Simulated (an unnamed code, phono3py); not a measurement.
Records of electronic-structure calculations.

```xyz
2
Lattice="0.000 3.131 3.131 3.131 0.000 3.131 3.131 3.131 0.000" Properties=species:S:1:pos:R:3 pbc="T T T" subject="NaI (Fm-3m): solver, mesh and scattering choices in phono3py" method="DFT LDA, scalar-relativistic, plane waves, PAW; phono3py on the unnamed code's force constants (and 1 further level or step)" program="phono3py 4.10.0 and the unnamed code" settings_of_one_run="third order supercell 3×3×3, 6×6×6 supercell, pair cutoff 4.577 Å, dipole term on, q-mesh of the transport sums 17×17×17, isotopes natural, solver RTA, delta function tetrahedron" cost="21 runs, 7 min in all on 16 threads of Intel Xeon 6975P-C (Granite Rapids), shared host (the runs of this entry)" notes="The last step of the mesh series (25 to 33) moves κ at 300 K by -2.0 %, while the coarsest mesh gives 259 % of the densest value. A measured thermal conductivity near room temperature is 1.8 W/m/K (arXiv:1611.05714); the calculated 4.32 W/m/K differs by +140 %. The relaxed cell is 9 % smaller in volume than the database cell, which stiffens most phonons and usually raises κ; no run here tested that. Four-phonon, defect and boundary scattering, which are left out, would lower the calculated value; thermal expansion is left out too." kappa_at_300_k_rta_natural_isotopes_mesh_17x17x17="4.04 W/m/K" kappa_at_300_k_rta_pure_mesh_17x17x17="4.04 W/m/K" kappa_at_300_k_lbte_mesh_17x17x17="4.32 W/m/K" kappa_at_300_k_with_coherences_mesh_17x17x17="4.09 W/m/K" kappa_at_300_k_no_dipole_term_mesh_17x17x17="4.12 W/m/K"
Na    0.000    0.000    0.000
I     3.131    3.131    3.131
```

[Logs are printed without paths, hosts, clocks, repeated set-up lines and the standing remarks that a program may print on its own settings, such as how far it seeks lower states.]

[Hosts, paths, dates, database ids (printed as entryN), source tags and the programs' standing remarks are cut or masked in the printed files.]

[A step with changed settings may run another functional than the one named; its input shows which.]
